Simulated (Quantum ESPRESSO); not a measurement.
# Angle-resolved view of monolayer ZrF4, part 2 of 6

Aim: the bands that angle-resolved photoemission would see on monolayer ZrF4, and the vacuum level.

Quantum ESPRESSO 7.5; DFT, PBEsol, plane waves, ultrasoft GBRV pseudopotentials, scalar-relativistic.

So far, gap on the k-mesh (eV): step 2 (the crystal that the slab is cut from) 4.43.

### 3. Relaxing the atoms

System of this step: ZrF4. The cell holds 5 atoms: 4 F and 1 Zr. Its edges and angles: a = 4.231 Å, b = 4.231 Å, c = 18.891 Å, α = 90.0°, β = 90.0°, γ = 90.0°. It derives from ZrF4. How the cell was made: sheets cut from a layered crystal; 1 sheet. Regions: L1, 1 atom (1 F); L2, 3 atoms (1 Zr and 2 F); L3, 1 atom (1 F). Vacuum lies along c.

Levels and vacuum steps follow bond lengths, so the atoms are relaxed first. A dispersion term is on.

Input file relax.in:

```
&control
  calculation = 'vc-relax'
  prefix = 'pes'
  outdir = './tmp'
  pseudo_dir = './pp'
  tprnfor = .true.
  nstep = 45
  forc_conv_thr = 0.00117
/
&system
  ibrav = 0
  nat = 5
  ntyp = 2
  ecutwfc = 40.0
  ecutrho = 200.0
  occupations = 'smearing'
  nbnd = 28
  smearing = 'fd'
  degauss = 0.00147
  vdw_corr = 'dft-d3'
  dftd3_version = 4
/
&electrons
  conv_thr = 3e-08
  mixing_beta = 0.3
  electron_maxstep = 120
  mixing_mode = 'local-TF'
/
&ions
/
&cell
  cell_dofree = '2Dxy'
/
ATOMIC_SPECIES
F 18.9984 f_pbesol_v1.4.uspp.F.UPF
Zr 91.2240 zr_pbesol_v1.uspp.F.UPF
CELL_PARAMETERS angstrom
 4.231018000 0.000000000 0.000000000
 0.000000000 4.231018000 0.000000000
 0.000000000 0.000000000 18.891422898
ATOMIC_POSITIONS crystal
F 0.000000000 0.000000000 0.602994436
Zr 0.000000000 0.000000000 0.500000000
F 0.000000000 0.500000000 0.500000000
F 0.500000000 0.000000000 0.500000000
F 0.000000000 0.000000000 0.397005564
K_POINTS automatic
6 6 1 0 0 0
```

Command:

```console
> OMP_NUM_THREADS=1 mpirun -n 4 pw.x -nk 4 -in relax.in > relax.out
```

What it wrote:

```text
[banner, memory and clock lines left out]
Program PWSCF v.7.5 starts

          URL

     Message from routine setup:
     using ibrav=0 with symmetry is DISCOURAGED, use correct ibrav instead

     G-vector sticks info

     bravais-lattice index     =            0
     lattice parameter (alat)  =       7.9955  a.u.
     unit-cell volume          =    2282.1859 (a.u.)^3
     number of atoms/cell      =            5
     number of atomic types    =            2
     number of electrons       =        40.00
     number of Kohn-Sham states=           28
     kinetic-energy cutoff     =      40.0000  Ry
     charge density cutoff     =     200.0000  Ry
     scf convergence threshold =      3.0E-08
     mixing beta               =       0.3000
     number of iterations used =            8  local-TF  mixing
     energy convergence thresh.=      1.0E-04
     force convergence thresh. =      1.2E-03
     press convergence thresh. =      5.0E-01
     Exchange-correlation= SLA  PW   PSX  PSC
                           (   1   4  10   8   0   0   0)
     nstep                     =           45

     celldm(1)=   7.995465  celldm(2)=   0.000000  celldm(3)=   0.000000
     celldm(4)=   0.000000  celldm(5)=   0.000000  celldm(6)=   0.000000

     crystal axes: (cart. coord. in units of alat)
               a(1) = (   1.000000   0.000000   0.000000 )
               a(2) = (   0.000000   1.000000   0.000000 )
               a(3) = (   0.000000   0.000000   4.464983 )

     reciprocal axes: (cart. coord. in units 2 pi/alat)
               b(1) = (  1.000000  0.000000  0.000000 )
               b(2) = (  0.000000  1.000000  0.000000 )
               b(3) = (  0.000000  0.000000  0.223965 )

     PseudoPot. # 1 for F  read from file:
     ./pp/f_pbesol_v1.4.uspp.F.UPF
     Pseudo is Ultrasoft, Zval =  7.0
     Generated by new atomic code, or converted to UPF format
     Using radial grid of  799 points,  4 beta functions with:
                l(1) =   0
                l(2) =   0
                l(3) =   1
                l(4) =   1
     Q(r) pseudized with  8 coefficients,  rinner =    0.950   0.950   0.950

     PseudoPot. # 2 for Zr read from file:
     ./pp/zr_pbesol_v1.uspp.F.UPF
     Pseudo is Ultrasoft + core correction, Zval = 12.0
     Generated by new atomic code, or converted to UPF format
     Using radial grid of  887 points,  6 beta functions with:
                l(1) =   0
                l(2) =   0
                l(3) =   1
                l(4) =   1
                l(5) =   2
                l(6) =   2
     Q(r) pseudized with  6 coefficients,  rinner =    1.200   1.200   1.200
                                                       1.200   1.200

     atomic species   valence    mass     pseudopotential
     F                 7.00    18.99840     F ( 1.00)
     Zr               12.00    91.22400     Zr( 1.00)

     16 Sym. Ops., with inversion, found

   Cartesian axes

     site n.     atom                  positions (alat units)
         1        F      tau(   1) = (   0.0000000   0.0000000   2.6923598  )
         2        Zr     tau(   2) = (   0.0000000   0.0000000   2.2324914  )
         3        F      tau(   3) = (   0.0000000   0.5000000   2.2324914  )
         4        F      tau(   4) = (   0.5000000   0.0000000   2.2324914  )
         5        F      tau(   5) = (   0.0000000   0.0000000   1.7726230  )

     DFT-D3 Dispersion Correction (3-body terms):
       Reference C6 values for interpolation:

         atom   Coordination number   C6
         F          0.000            19.38
         F          0.998            14.27
         Zr         0.000          3645.44
         Zr         1.935          1137.36
         Zr         3.911           917.38

       Values used:

         atom   Coordination number  R0_AB[au]  C6      C8
         F          1.011            2.173     14.34    245.44
         Zr         6.466            3.836    917.38 152111.45
         F          1.993            2.173     14.27    244.15
         F          1.993            2.173     14.27    244.15
         F          1.011            2.173     14.34    245.44

         Molecular C6 ( Ry / a.u.^6 ) =      1924.98

     number of k points=    10  Fermi-Dirac smearing, width (Ry)=  0.0015
                       cart. coord. in units 2pi/alat
        k(    1) = (   0.0000000   0.0000000   0.0000000), wk =   0.0555556
        k(    2) = (   0.0000000   0.1666667   0.0000000), wk =   0.2222222
        k(    3) = (   0.0000000   0.3333333   0.0000000), wk =   0.2222222
        k(    4) = (   0.0000000  -0.5000000   0.0000000), wk =   0.1111111
        k(    5) = (   0.1666667   0.1666667   0.0000000), wk =   0.2222222
        k(    6) = (   0.1666667   0.3333333   0.0000000), wk =   0.4444444
        k(    7) = (   0.1666667  -0.5000000   0.0000000), wk =   0.2222222
        k(    8) = (   0.3333333   0.3333333   0.0000000), wk =   0.2222222
        k(    9) = (   0.3333333  -0.5000000   0.0000000), wk =   0.2222222
        k(   10) = (  -0.5000000  -0.5000000   0.0000000), wk =   0.0555556

     Dense  grid:   108853 G-vectors     FFT dimensions: (  36,  36, 162)

     Smooth grid:    77867 G-vectors     FFT dimensions: (  36,  36, 144)

     Initial potential from superposition of free atoms

     starting charge      39.9980, renormalised to      40.0000

     negative rho (up, down):  6.509E-02 0.000E+00
     Starting wfcs are   29 randomized atomic wfcs

     per-process dynamical memory:    87.2 Mb

     Self-consistent Calculation

     iteration #  1     ecut=    40.00 Ry     beta= 0.30
     Davidson diagonalization with overlap
     ethr =  1.00E-02,  avg # of iterations =  5.1

     negative rho (up, down):  6.482E-02 0.000E+00

     total energy              =    -293.94127614 Ry
     estimated scf accuracy    <       0.95501896 Ry

     iteration #  2     ecut=    40.00 Ry     beta= 0.30
     Davidson diagonalization with overlap
     ethr =  2.39E-03,  avg # of iterations =  1.1

     negative rho (up, down):  6.596E-02 0.000E+00

     total energy              =    -293.82005831 Ry
     estimated scf accuracy    <       0.40133881 Ry

     iteration #  3     ecut=    40.00 Ry     beta= 0.30
     Davidson diagonalization with overlap
     ethr =  1.00E-03,  avg # of iterations =  2.0

     negative rho (up, down):  7.068E-02 0.000E+00

     total energy              =    -293.87400164 Ry
     estimated scf accuracy    <       0.03756361 Ry

     iteration #  4     ecut=    40.00 Ry     beta= 0.30
     Davidson diagonalization with overlap
     ethr =  9.39E-05,  avg # of iterations =  5.7

[...]
F          0.000            19.38
         F          0.998            14.27
         Zr         0.000          3645.44
         Zr         1.935          1137.36
         Zr         3.911           917.38

       Values used:

         atom   Coordination number  R0_AB[au]  C6      C8
         F          1.014            2.173     14.34    245.41
         Zr         6.610            3.836    917.38 152111.45
         F          2.003            2.173     14.27    244.15
         F          2.003            2.173     14.27    244.15
         F          1.014            2.173     14.34    245.41

         Molecular C6 ( Ry / a.u.^6 ) =      1924.93

     number of k points=    10  Fermi-Dirac smearing, width (Ry)=  0.0015
                       cart. coord. in units 2pi/alat
        k(    1) = (   0.0000000   0.0000000   0.0000000), wk =   0.0555556
        k(    2) = (   0.0000000   0.1697732   0.0000000), wk =   0.2222222
        k(    3) = (   0.0000000   0.3395463   0.0000000), wk =   0.2222222
        k(    4) = (   0.0000000  -0.5093195   0.0000000), wk =   0.1111111
        k(    5) = (   0.1697732   0.1697732   0.0000000), wk =   0.2222222
        k(    6) = (   0.1697732   0.3395463   0.0000000), wk =   0.4444444
        k(    7) = (   0.1697732  -0.5093195   0.0000000), wk =   0.2222222
        k(    8) = (   0.3395463   0.3395463   0.0000000), wk =   0.2222222
        k(    9) = (   0.3395463  -0.5093195   0.0000000), wk =   0.2222222
        k(   10) = (  -0.5093195  -0.5093195   0.0000000), wk =   0.0555556

     Dense  grid:   105157 G-vectors     FFT dimensions: (  36,  36, 162)

     Smooth grid:    75087 G-vectors     FFT dimensions: (  32,  32, 144)

     Initial potential from superposition of free atoms

     starting charge      39.9980, renormalised to      40.0000

[...]
Starting wfcs are   29 randomized atomic wfcs

     per-process dynamical memory:    96.2 Mb

     Self-consistent Calculation

[...]
c_bands:  1 eigenvalues not converged
[...]
total energy              =    -293.87898599 Ry
[...]
iteration # 10     ecut=    40.00 Ry     beta= 0.30
     Davidson diagonalization with overlap
     ethr =  3.36E-07,  avg # of iterations =  4.8

[...]
total energy              =    -293.87897673 Ry
     estimated scf accuracy    <       0.00002486 Ry

     iteration # 11     ecut=    40.00 Ry     beta= 0.30
     Davidson diagonalization with overlap
     ethr =  6.21E-08,  avg # of iterations =  3.0

[...]
total energy              =    -293.87895417 Ry
     estimated scf accuracy    <       0.00000684 Ry

     iteration # 12     ecut=    40.00 Ry     beta= 0.30
     Davidson diagonalization with overlap
     ethr =  1.71E-08,  avg # of iterations =  5.2

     negative rho (up, down):  6.957E-02 0.000E+00

     total energy              =    -293.87894714 Ry
     estimated scf accuracy    <       0.00001114 Ry

     iteration # 13     ecut=    40.00 Ry     beta= 0.30
     Davidson diagonalization with overlap
     ethr =  1.71E-08,  avg # of iterations =  4.2

     negative rho (up, down):  6.952E-02 0.000E+00

     total energy              =    -293.87894931 Ry
     estimated scf accuracy    <       0.00000062 Ry

     iteration # 14     ecut=    40.00 Ry     beta= 0.30
     Davidson diagonalization with overlap
     ethr =  1.56E-09,  avg # of iterations =  2.0

     negative rho (up, down):  6.946E-02 0.000E+00

     total energy              =    -293.87894956 Ry
     estimated scf accuracy    <       0.00000004 Ry

     iteration # 15     ecut=    40.00 Ry     beta= 0.30
     Davidson diagonalization with overlap
     ethr =  9.20E-11,  avg # of iterations =  2.2

     negative rho (up, down):  6.946E-02 0.000E+00

     total energy              =    -293.87894957 Ry
     estimated scf accuracy    <       0.00000001 Ry

     iteration # 16     ecut=    40.00 Ry     beta= 0.30
     Davidson diagonalization with overlap
     ethr =  3.22E-11,  avg # of iterations =  2.0

     negative rho (up, down):  6.946E-02 0.000E+00

     total energy              =    -293.87894955 Ry
     estimated scf accuracy    <          4.3E-10 Ry

     iteration # 17     ecut=    40.00 Ry     beta= 0.30
     Davidson diagonalization with overlap
     ethr =  1.08E-12,  avg # of iterations =  3.0

     negative rho (up, down):  6.947E-02 0.000E+00

     End of self-consistent calculation

          k = 0.0000 0.0000 0.0000 (  9343 PWs)   bands (ev):

[...]
k = 0.0000 0.1698 0.0000 (  9350 PWs)   bands (ev):

[...]
k = 0.0000 0.3395 0.0000 (  9364 PWs)   bands (ev):

[...]
1.4777   2.8055   3.0570   3.6744

          k = 0.0000-0.5093 0.0000 (  9424 PWs)   bands (ev):

[...]
2.3281   3.5027   3.8482   4.2000

          k = 0.1698 0.1698 0.0000 (  9381 PWs)   bands (ev):

[...]
0.4554   2.3174   2.4824   3.2146

          k = 0.1698 0.3395 0.0000 (  9392 PWs)   bands (ev):

[...]
1.7112   3.0155   3.2090   3.8770

          k = 0.1698-0.5093 0.0000 (  9408 PWs)   bands (ev):

[...]
2.5658   3.7379   3.8535   3.9585

          k = 0.3395 0.3395 0.0000 (  9413 PWs)   bands (ev):

[...]
-12.4469 -12.1898 -11.3411 -10.7300 -10.6673  -9.7254  -9.5413  -8.1746
    -8.1573  -8.0694  -8.0617  -7.5982  -1.4691  -0.7340  -0.7126   2.2599
     2.3169   3.6040   3.6295   4.5144

          k = 0.3395-0.5093 0.0000 (  9420 PWs)   bands (ev):

   -54.3020 -33.2688 -33.1159 -33.0519 -28.1685 -27.8574 -26.9526 -25.5588
   -12.8540 -12.2764 -11.4935 -10.8453 -10.6923  -9.6504  -9.5352  -8.1629
    -8.0999  -8.0670  -8.0632  -7.5980  -1.2177  -0.7101  -0.4958   2.5904
     3.3072   3.9681   4.1802   4.3342

          k =-0.5093-0.5093 0.0000 (  9392 PWs)   bands (ev):

   -54.3005 -33.2671 -33.2671 -33.0504 -27.8568 -27.8568 -26.9516 -25.5580
   -12.9712 -12.6546 -11.6522 -10.8384 -10.8384  -9.5488  -9.5291  -8.0974
    -8.0974  -8.0639  -8.0639  -7.5979  -0.9807  -0.4809  -0.4809   3.2760
     4.1609   4.2799   4.4140   4.8134

     the Fermi energy is    -6.1476 ev

!    total energy              =    -293.87894954 Ry
     estimated scf accuracy    <          7.3E-11 Ry
     smearing contrib. (-TS)   =       0.00000000 Ry
     internal energy E=F+TS    =    -293.87894954 Ry

     The total energy is F=E-TS. E is the sum of the following terms:
     one-electron contribution =   -1376.59369779 Ry
     hartree contribution      =     692.67862549 Ry
     xc contribution           =     -54.44989119 Ry
     ewald contribution        =     444.50083094 Ry
     DFT-D3 Dispersion         =      -0.01481699 Ry

     convergence has been achieved in  17 iterations

     negative rho (up, down):  6.947E-02 0.000E+00

     Forces acting on atoms (cartesian axes, Ry/au):

     atom    1 type  1   force =     0.00000000    0.00000000    0.00015189
     atom    2 type  2   force =     0.00000000    0.00000000    0.00000000
     atom    3 type  1   force =     0.00000000    0.00000000    0.00000000
     atom    4 type  1   force =     0.00000000    0.00000000    0.00000000
     atom    5 type  1   force =     0.00000000    0.00000000   -0.00015189

     Total force =     0.000215     Total SCF correction =     0.000000

     Computing stress (Cartesian axis) and pressure

     negative rho (up, down):  6.947E-02 0.000E+00
          total   stress  (Ry/bohr**3)                   (kbar)     P=       -0.59
  -0.00000287   0.00000000   0.00000000           -0.42        0.00        0.00
   0.00000000  -0.00000287   0.00000000            0.00       -0.42        0.00
   0.00000000   0.00000000  -0.00000637            0.00        0.00       -0.94

     XML data file, charge density, pseudopotentials, collected wavefunctions

                                        0.00s GPU  (    1178 calls)
```

Run time: 3.6 min. Hardware: 4 MPI ranks of Arm Neoverse V1, shared host.

The steps of the relaxation:

| step | energy less that of the first step (eV) | largest force (eV/Å) | volume (Å³) |
| --- | --- | --- | --- |
| 1 | 0.0000 | 0.9860 | 338.19 |
| 2 | -0.0391 | 0.4681 | 336.83 |
| 3 | -0.0604 | 0.1747 | 334.23 |
| 4 | -0.0664 | 0.2319 | 332.72 |
| 5 | -0.0726 | 0.2104 | 331.06 |
| 6 | -0.0794 | 0.1329 | 328.58 |
| 7 | -0.0822 | 0.0128 | 325.80 |
| 8 | -0.0822 | 0.0040 | 325.92 |
| 9 | -0.0766 | 0.0039 | 325.92 |

| cell as run | before | after | change |
| --- | --- | --- | --- |
| a (Å) | 4.231 | 4.154 | -1.8 % |
| b (Å) | 4.231 | 4.154 | -1.8 % |

The atoms that moved most (Å, along periodic axes as changes of fractional coordinates times the final cell, across vacuum about the mean position):

| atom | dx | dy | dz | length |
| --- | --- | --- | --- | --- |
| F1 | 0.000 | 0.000 | -0.035 | 0.035 |
| F5 | 0.000 | 0.000 | 0.035 | 0.035 |

The relaxed structure:

```cif
data_structure
_symmetry_space_group_name_H-M 'P 1'
_symmetry_Int_Tables_number 1
_cell_length_a 4.1536
_cell_length_b 4.1536
_cell_length_c 18.8914
_cell_angle_alpha 90.000
_cell_angle_beta 90.000
_cell_angle_gamma 90.000
_cell_volume 325.92
loop_
_atom_site_label
_atom_site_type_symbol
_atom_site_fract_x
_atom_site_fract_y
_atom_site_fract_z
_atom_site_occupancy
F1 F 0.00000 0.00000 0.60115 1
Zr2 Zr 0.00000 0.00000 0.50000 1
F3 F 0.00000 0.50000 0.50000 1
F4 F 0.50000 0.00000 0.50000 1
F5 F 0.00000 0.00000 0.39885 1
```

This step gave:

| Item | Value |
| --- | --- |
| free energy | -3998.4268 eV |
| Fermi energy | -6.148 eV |
| pressure | -0.059 GPa |
| gap on the k-mesh | 4.565 eV |

The relaxation ends with a largest force of 0.0039 eV/Å.

[end of part 2 of 6]

[Logs are printed without paths, hosts, clocks, repeated set-up lines and the standing remarks that a program may print on its own settings, such as how far it seeks lower states.]

[Hosts, paths, dates, database ids (printed as entryN), source tags and the programs' standing remarks are cut or masked in the printed files.]

[Maps of the electrostatic potential energy from the unnamed code leave out the sawtooth potential of an applied field or a dipole correction, so their vacuum need not be flat; work functions include it.]
